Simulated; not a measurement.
# BP (F-43m): the host for defect calculations

Before any defect goes in: BP (F-43m) at rest, and how it screens a charge.

Program: an electronic-structure code. Level of theory: plane-wave PAW DFT, r2SCAN; relaxation of the host's cell and atoms, in the first sound run; inputs show where later runs differ. Results are calculated unless marked as measured.

## 1. Starting point

It takes space group F-43m (No. 216, cubic). Conventional cell: a = 4.532 Å, b = 4.532 Å, c = 4.532 Å, α = 90.00°, β = 90.00°, γ = 90.00°. B has 4 P at 1.96 Å nearest. P has 4 B at 1.96 Å nearest. Farther neighbours are not listed.

## 2. Host cell relaxation

Cell and atoms are relaxed together, until forces and stress fall under their thresholds.

Contents of cell/input.yaml:

```yaml
crystal:
  lattice:
    - [0.0, 2.2660724, 2.2660724]
    - [2.2660724, 0.0, 2.2660724]
    - [2.2660724, 2.2660724, 0.0]
  atoms:
    - { symbol: B, position: [0.0, 0.0, 0.0] }
    - { symbol: P, position: [0.75, 0.75, 0.75] }
basis:
  ecutwfc: 500
  xc_grid: 2
hamiltonian:
  xc: r2scan
kpoints:
  mp_grid: { grid: [11, 11, 11] }
scf:
  occupations: { method: fixed }
  max_iter: 100
relax:
  f_tol: 0.005
  max_steps: 60
  cell: {}
output:
  forces: true
  stress: true
checkpoint:
  write: "../cell.run"
  compress: false
  write_wavefunctions: false
  write_every: 100000
```

Launch:

```sh
dft run input.yaml --threads 4 --pin off --max-ram 7536MiB --backend cpu --events-out ev --progress --plain --runs-dir out
```

Numbers of over 12 decimals in the logs are rounded to 6 here.

What it wrote:

```text
[... repeated set-up lines and file paths are left out, and long positions are rounded to six places ...]
Engine: dft, aarch64-unknown-linux-gnu
Pseudopotentials: kind: paw
Pseudopotential: B, paw, valence charge 3, recommended cutoff 500 eV (meta_gga), B.paw
Pseudopotential: P, paw, valence charge 5, recommended cutoff 500 eV (meta_gga), P.paw
Functional definition: r2SCAN
  parameter k0 = 0.174
  parameter k1 = 0.065
  parameter a1 = 4.9479
  exchange = r2scan_x(k0 = k0, k1 = k1, a1 = a1)
  correlation = r2scan_c
Crystal: 2 atoms, lattice volume = 23.273 Å³
Basis set: ecut = 500 eV, 609 PW (Γ), exchange–correlation on 48×48×48 points (8 copies of the dense FFT grid, shifted against one another)
Bands: 8, of which v1, the nominal top of the filled ones, is band 4 counted from 1 (3 counted from 0)
Symmetry: 24 space group operations
Space group: F-43m (ITA 216), of the structure as read, at distance tolerance 2.9e-5 Å
k-points: 56 of 1331 (time reversal used)
Non-local potential: B, projectors of the file, l = 0: 2, l = 1: 2, l = 2: 1
Non-local potential: P, projectors of the file, l = 0: 2, l = 1: 2, l = 2: 2
PAW form: soft (Blöchl's): semilocal exchange-correlation on the pseudo side does not see the compensation charge
PAW frozen core: B, regenerated for the run's functional (the file was generated under x = pbe(κ = 0.804, μ = 0.219515), c = pbe(β = 0.066725))
PAW frozen core: P, regenerated for the run's functional (the file was generated under x = pbe(κ = 0.804, μ = 0.219515), c = pbe(β = 0.066725))
PAW one-centre angular grid: B, 302 points (default); XC on 160 Gauss nodes
PAW one-centre angular grid: P, 302 points (default); XC on 160 Gauss nodes
Initial density: superposition of atomic densities (neutral atoms: chi_scale 0, normalization atom), corrected by the library's trained network
Initial wavefunctions: pseudopotential atomic-orbital guess
Functional: x = r2scan, c = r2scan; τ floored in thin density (d = 2e-4 eV/Å³)
SCF iter   1: F=—  HF=-916.651003 eV  |F-HF|=—  |Δ(HF+E_count)|=         —  Δρ=4.39e-3  dr2=2.26e-3  dr2_τ=1.32e-1  ethr=1.77e-3  ⟨swp⟩=5.1  Hψ=3299  notcnv=0  defer=106
preconditioner: auto → none  [insulator: Δε(μ)=1.393 eV  Ē_g=13.632 eV  n_scr=0 (ndim 8)  ℏωp=21.8 eV  f_vac=0.000  ε∞_Penn≈3.6]
SCF iter   2: F=—  HF=-916.687107 eV  |F-HF|=—  |Δ(HF+E_count)|=   3.61e-2  Δρ=2.93e-3  dr2=9.30e-4  dr2_τ=3.87e-5  ethr=2.83e-5  ⟨swp⟩=3.0  Hψ=1334  notcnv=0  defer=107
SCF iter   3: F=—  HF=-916.687252 eV  |F-HF|=—  |Δ(HF+E_count)|=   1.45e-4  Δρ=9.42e-4  dr2=2.31e-4  dr2_τ=1.60e-5  ethr=1.16e-5  ⟨swp⟩=2.9  Hψ=786  notcnv=0  defer=105
SCF iter   4: F=—  HF=-916.687192 eV  |F-HF|=—  |Δ(HF+E_count)|=   5.96e-5  Δρ=2.77e-4  dr2=9.72e-6  dr2_τ=6.42e-7  ethr=2.89e-6  ⟨swp⟩=2.4  Hψ=686  notcnv=0  defer=105
SCF iter   5: F=—  HF=-916.687194 eV  |F-HF|=—  |Δ(HF+E_count)|=   1.88e-6  Δρ=4.55e-5  dr2=2.11e-7  dr2_τ=2.41e-8  ethr=1.21e-7  ⟨swp⟩=2.1  Hψ=661  notcnv=0  defer=97
SCF iter   6: F=-916.687194 eV  HF=-916.687194 eV  |F-HF|=5.18e-9  |Δ(HF+E_count)|=   5.12e-8  Δρ=7.70e-6  dr2=5.98e-9  dr2_τ=4.75e-10  ethr=1.25e-9  ⟨swp⟩=4.1  Hψ=1349  notcnv=0
SCF 1 converged in 6 iterations: F = -916.687194 eV  dr2 = 5.98e-9
  greatest PAW one-centre occupation: 0.773 electrons in one spin orbital (limit 2), on the P atom at site 1 (counted from 0), in its partial waves of l = 0
relax step   1: F+E_penalty+E_count = -916.68719408 eV  Δ(F+E_penalty+E_count) = +0.000e0 eV  max|allowed force component| = 3.423e-16 eV/Å  Δτ_max = 0.0000 Å  P = +0.494 GPa  Ω = 23.273 Å³  (6 SCF iters, dr2 threshold 1.00e-7 eV, accepted)
[... the SCF cycles and remarks between the steps are left out from here to the last step ...]
relax step   2: F+E_penalty+E_count = -916.68727355 eV  Δ(F+E_penalty+E_count) = -7.947e-5 eV  max|allowed force component| = 9.714e-17 eV/Å  Δτ_max = 0.0000 Å  P = +0.216 GPa  Ω = 23.311 Å³  energy of the carried Pulay correction = -4.829e-6 eV  (3 SCF iters, dr2 threshold 2.00e-7 eV, accepted)
relax step   3: F+E_penalty+E_count = -916.68728958 eV  Δ(F+E_penalty+E_count) = -1.604e-5 eV  max|allowed force component| = 1.099e-16 eV/Å  Δτ_max = 0.0000 Å  P = -0.000 GPa  Ω = 23.341 Å³  energy of the carried Pulay correction = -8.576e-6 eV  (3 SCF iters, dr2 threshold 1.16e-7 eV, accepted)
Initial wavefunctions: pseudopotential atomic-orbital guess (no wavefunctions were taken with the density)
iter 1 solved again at ethr=6.36e-7 eV; its pass at ethr=3.10e-3 eV (dr2=5.09e-5 eV) is discarded
SCF iter   1: F=—  HF=-916.687299 eV  |F-HF|=—  |Δ(HF+E_count)|=         —  Δρ=2.02e-5  dr2=9.37e-8  dr2_τ=6.31e-9  ethr=6.36e-7  ⟨swp⟩=3.4  Hψ=4670  notcnv=0  defer=109
eigensolver tolerance schedule: the retry pair's looser diagonalisation over-reported the residual by 542.04 of it (diagonalisation noise at 0.13 of the residual, at the tolerance the schedule requests for it); [...]
SCF iter   2: F=—  HF=-916.687299 eV  |F-HF|=—  |Δ(HF+E_count)|=   2.00e-7  Δρ=9.47e-6  dr2=1.64e-8  dr2_τ=6.52e-10  ethr=1.17e-9  ⟨swp⟩=2.3  Hψ=653  notcnv=0  defer=97
SCF iter   3: F=—  HF=-916.687299 eV  |F-HF|=—  |Δ(HF+E_count)|=   5.10e-9  Δρ=2.70e-6  dr2=1.75e-9  dr2_τ=1.76e-10  ethr=2.05e-10  ⟨swp⟩=2.1  Hψ=672  notcnv=0  defer=97
SCF iter   4: F=—  HF=-916.687299 eV  |F-HF|=—  |Δ(HF+E_count)|=  1.65e-10  Δρ=6.25e-7  dr2=4.67e-11  dr2_τ=1.75e-12  ethr=2.19e-11  ⟨swp⟩=2.2  Hψ=659  notcnv=0  defer=97
SCF iter   5: F=-916.687299 eV  HF=-916.687299 eV  |F-HF|=1.02e-12  |Δ(HF+E_count)|=  3.12e-11  Δρ=8.95e-8  dr2=2.17e-12  dr2_τ=7.48e-14  ethr=1.00e-12  ⟨swp⟩=6.4  Hψ=1774  notcnv=0
SCF 4 converged in 5 iterations: F = -916.687299 eV  dr2 = 2.17e-12
relax step   4: F+E_penalty+E_count = -916.68729906 eV  Δ(F+E_penalty+E_count) = -9.479e-6 eV  max|allowed force component| = 1.249e-16 eV/Å  Δτ_max = 0.0000 Å  P = -0.000 GPa  Ω = 23.341 Å³  stress off target by 4.95e-4 GPa  SCF on the basis re-selected at this cell (its energy is not comparable with the rows above)  (5 SCF iters)
basis re-selected at this cell: Δ(F+E_penalty+E_count) = -9.479e-6 eV, ΔP = -0.000 GPa vs the last step (what re-selecting the basis moved, of the pressure what is left beyond the Pulay correction that the steps carried, after the strain that the cell walked [...]
SCF converged after 5 iterations
Free energy (F): -916.687299 eV
Harris-Foulkes:  -916.687299 eV  (|F-HF|=1.02e-12)
Internal energy: -916.687299 eV  (E = F + TS)
E sigma→0 (E₀):  -916.687299 eV
Fermi energy:    9.247539 eV
--- Per-component energies (eV) ---
  E_band       = 19.154648
  E_kinetic    = 121.487863
  E_local      = -66.748115  (includes V_loc(G=0)·N_el)
  E_nonlocal   = 44.163698
  E_hartree    = 17.036282
  E_xc         = -91.101056
  E_vxc        = -108.134076  (∫ρ·V_xc dr)
  E_paw        = -655.832982  (= ΣΔE_a)
  E_vpaw       = -10.620939  (= ΣTr[D̂ρ^β])
  E_aug_tail   = -0.000001  (compensation charges beyond the density's cutoff)
  E_vtau       = 4.933654  (kinetic-family band-sum trace: ∫τ·v_τ [+ j·A + Jᵃ·Aᵃ] dr)
  E_ewald      = -285.583704
  E_core_change = -0.109284  (= ΣΔE_core)
  E_smearing   = -0.000000  (= −TS)
  E_closure    = 0.000000  (closes the sum)
  Σ components = -916.687299   (vs F -916.687299, Δ=0.00e0)
--- Forces (eV/Å), atoms counted from 1 ---
  atom   1  B     -0.00000000     0.00000000     0.00000000
  atom   2  P      0.00000000     0.00000000     0.00000000
  max |Σ_I F_I| component: 1.95e-16 eV/Å
--- Stress (GPa, compression-positive) ---
       -0.000495       0.000000       0.000000
        0.000000      -0.000495       0.000000
        0.000000       0.000000      -0.000495
  P = ⅓ Tr σ = -0.0005 GPa (-0.005 kbar)
--- Relaxed structure (3 steps of the walk, 3 accepted, 1 SCFs on fresh bases) ---
  F+E_penalty+E_count = -916.68729906 eV   max|allowed force component| = 1.249e-16 eV/Å   (the final SCF, on the basis selected at the relaxed cell)
  cell:  # Å, volume = 23.3406 Å³
    - [0, 2.268268, 2.268268]
    - [2.268268, 0, 2.268268]
    - [2.268268, 2.268268, 0]
  atoms:
    - { symbol: B, position: [0, 0, 0] }
    - { symbol: P, position: [0.750000, 0.750000, 0.750000] }
```

Elapsed: 2.5 s, on 4 threads of Arm Neoverse V1, shared host; peak memory 0.27 GiB; 7.4 s of CPU time.

Little changed from the start: no atom moved by 0.005 Å and no cell edge by 0.1 %.

This step gave:

```
pressure : -4.95e-4 GPa
```

## 3. Dielectric tensors of the host

The response to a uniform electric field gives the electronic dielectric tensor.

This step: plane-wave PAW DFPT, PBEsol; dielectric tensors, Born charges and zone-centre modes of the host.

Contents of eps/input.yaml:

```yaml
crystal:
  lattice:
    - [0.0, 2.2682675681, 2.2682675681]
    - [2.2682675681, 0.0, 2.2682675681]
    - [2.2682675681, 2.2682675681, 0.0]
  atoms:
    - { symbol: B, position: [0.0, 0.0, 0.0] }
    - { symbol: P, position: [0.75, 0.75, 0.75] }
basis:
  ecutwfc: 420
hamiltonian:
  xc: pbesol
kpoints:
  mp_grid: { grid: [9, 9, 9] }
scf:
  occupations: { method: fixed }
  max_iter: 100
phonons:
  method: dfpt
  dielectric: true
  rigid_motions: translations
```

What it wrote:

```text
[...]
Crystal: 2 atoms, lattice volume = 23.341 Å³
Basis set: ecut = 420 eV, 459 PW (Γ), exchange–correlation on 48×48×48 points (8 copies of the dense FFT grid, shifted against one another)
Bands: 8, of which v1, the nominal top of the filled ones, is band 4 counted from 1 (3 counted from 0)
Symmetry: 24 space group operations
k-points: 125 of 729 (irreducible under 4 space group operations, time reversal used)
[...]
SCF iter   1: F=—  HF=-893.588690 eV  |F-HF|=—  |Δ(HF+E_count)|=         —  Δρ=4.54e-3  dr2=5.95e-3  ethr=1.77e-3  ⟨swp⟩=5.1  Hψ=7347  notcnv=0  defer=236
[...]
SCF iter   7: F=-893.587125 eV  HF=-893.587125 eV  |F-HF|=8.87e-12  |Δ(HF+E_count)|=   1.07e-8  Δρ=2.58e-7  dr2=1.36e-11  ethr=1.25e-12  ⟨swp⟩=10.3  Hψ=8433  notcnv=0
SCF 1 converged in 7 iterations: F = -893.587125 eV  dr2 = 1.36e-11
[...]
NSCF: frozen V_eff on 6 k-points
DFPT response loops at Γ: preconditioner auto → none (the input reference at scf.mixing.eps_inf says where Resta's filter doesn't serve); β = 0.50; Broyden in place of MSR1
── the response to a field inside a basis, on 10×10×10 k-points: an SCF that follows is theirs, and a resumed run solves both again ──
Bands: 5, of which v1, the nominal top of the filled ones, is band 4 counted from 1 (3 counted from 0)
k-points: 110 of 1000 (irreducible under 6 space group operations, time reversal used)
[...]
Eigensolver: Dense (110 Hₖ)
SCF iter   1: F=—  HF=-893.588266 eV  |F-HF|=—  |Δ(HF+E_count)|=         —  Δρ=1.53e-4  dr2=8.30e-7  ethr=1.00e-1
[...]
SCF iter   3: F=-893.588267 eV  HF=-893.588267 eV  |F-HF|=8.13e-10  |Δ(HF+E_count)|=   4.35e-7  Δρ=3.37e-6  dr2=1.92e-9  ethr=2.47e-9
SCF 1 converged in 3 iterations: F = -893.588267 eV  dr2 = 1.92e-9
[...]
WARN: field response: ε∞ stands inside a basis, on 10×10×10 points; [...]
SCF converged after 7 iterations
Free energy (F): -893.587125 eV
[...]
Internal energy: -893.587125 eV  (E = F + TS)
E sigma→0 (E₀):  -893.587125 eV
Fermi energy:    9.237187 eV
[...]
--- Band table (eV; the first three rows and the last of 125) ---
[...]
[... further k-points left out ...]
--- Phonons (Γ-DFPT): 2 representative perturbations + reference, on 125 of 729 k-points (Σ response iterations 6) ---
  k mesh reduced under 4 symmetry operations, with k and −k counted as one. Each operation leaves every solved perturbation unchanged. A smaller set is not considered because the run solves the response to a homogeneous field
  ASR residual: 1.893e-4 → 0.000e0 eV/Å²; symmetrization residual: 3.020e-7 eV/Å²
  ASR residual per site (eV/Å²): 3.49e-5 1.89e-4
  Γ frequencies (cm⁻¹): 0.00 0.00 0.00 802.40 802.40 802.40
  ε∞ (high-frequency dielectric tensor):
        9.308030     0.000000    -0.000000
        0.000000     9.308030     0.000000
       -0.000000     0.000000     9.308030
  ε⁰ (static dielectric tensor: ions relaxed, cell fixed):
        9.421521     0.000000    -0.000000
        0.000000     9.421521     0.000000
       -0.000000     0.000000     9.421521
  ε⁰ − ε∞ (ionic part):
        0.113491     0.000000     0.000000
        0.000000     0.113491    -0.000000
        0.000000    -0.000000     0.113491
  softest optical mode at Γ: 802.40 cm⁻¹; the repairs (sum rule, projections) moved no ω² at Γ by more than (1.31 cm⁻¹)²
  Born effective charges Z* (e; rows j = field, columns β = displacement):
    site 0:
        -0.52701   -0.00000   -0.00000
        -0.00000   -0.52701   -0.00000
         0.00000   -0.00000   -0.52701
    site 1:
         0.52701    0.00000    0.00000
         0.00000    0.52701    0.00000
        -0.00000    0.00000    0.52701
  Z* charge neutrality: 1.522e-5 e pre-enforcement
  solved inside a basis spanned on kpoints, on 10×10×10 k-points, its susceptibility summed on 14×14×14: ε∞ is read to err by 2.8e-2, Z* by 5.5e-3 e (field_mesh: kpoints solves on kpoints); Z* is corrected for what the basis lacks
  optical modes at Γ without the LO–TO term, one row a degenerate level:
      ω (cm⁻¹)  modes    IR ((D/Å)²/amu)
        802.40      3             2.3989
  optical modes at Γ + LO–TO along q̂ = [1.0000, 0.0000, 0.0000]:
      ω (cm⁻¹)  modes    IR ((D/Å)²/amu)
        802.40      2             1.5993
        807.27      1             0.7996
  optical modes at Γ + LO–TO along q̂ = [0.0000, 1.0000, 0.0000]:
      ω (cm⁻¹)  modes    IR ((D/Å)²/amu)
        802.40      2             1.5993
        807.27      1             0.7996
  optical modes at Γ + LO–TO along q̂ = [0.0000, 0.0000, 1.0000]:
      ω (cm⁻¹)  modes    IR ((D/Å)²/amu)
        802.40      2             1.5993
        807.27      1             0.7996
```

Run time: 6.5 s. Hardware: 4 threads; peak memory 0.38 GiB.

Electronic dielectric tensor:

```
9.31 0.00 0.00
0.00 9.31 0.00
0.00 0.00 9.31
```

Static dielectric tensor:

```
9.42 0.00 0.00
0.00 9.42 0.00
0.00 0.00 9.42
```

The electronic dielectric tensor is isotropic, 9.31. The static dielectric tensor is isotropic, 9.42.

(Part 1 of 2 ends here.)

[Logs are printed without paths, hosts, clocks, repeated set-up lines and the standing remarks that a program may print on its own settings, such as how far it seeks lower states.]

[Hosts, paths, dates, database ids (printed as entryN), source tags and the programs' standing remarks are cut or masked in the printed files.]

[Runs of the host that timed out are not shown.]

[For some hosts the program warned that the k-mesh of the response run may be too coarse for force constants and the static dielectric constant; such warnings are not always shown.]
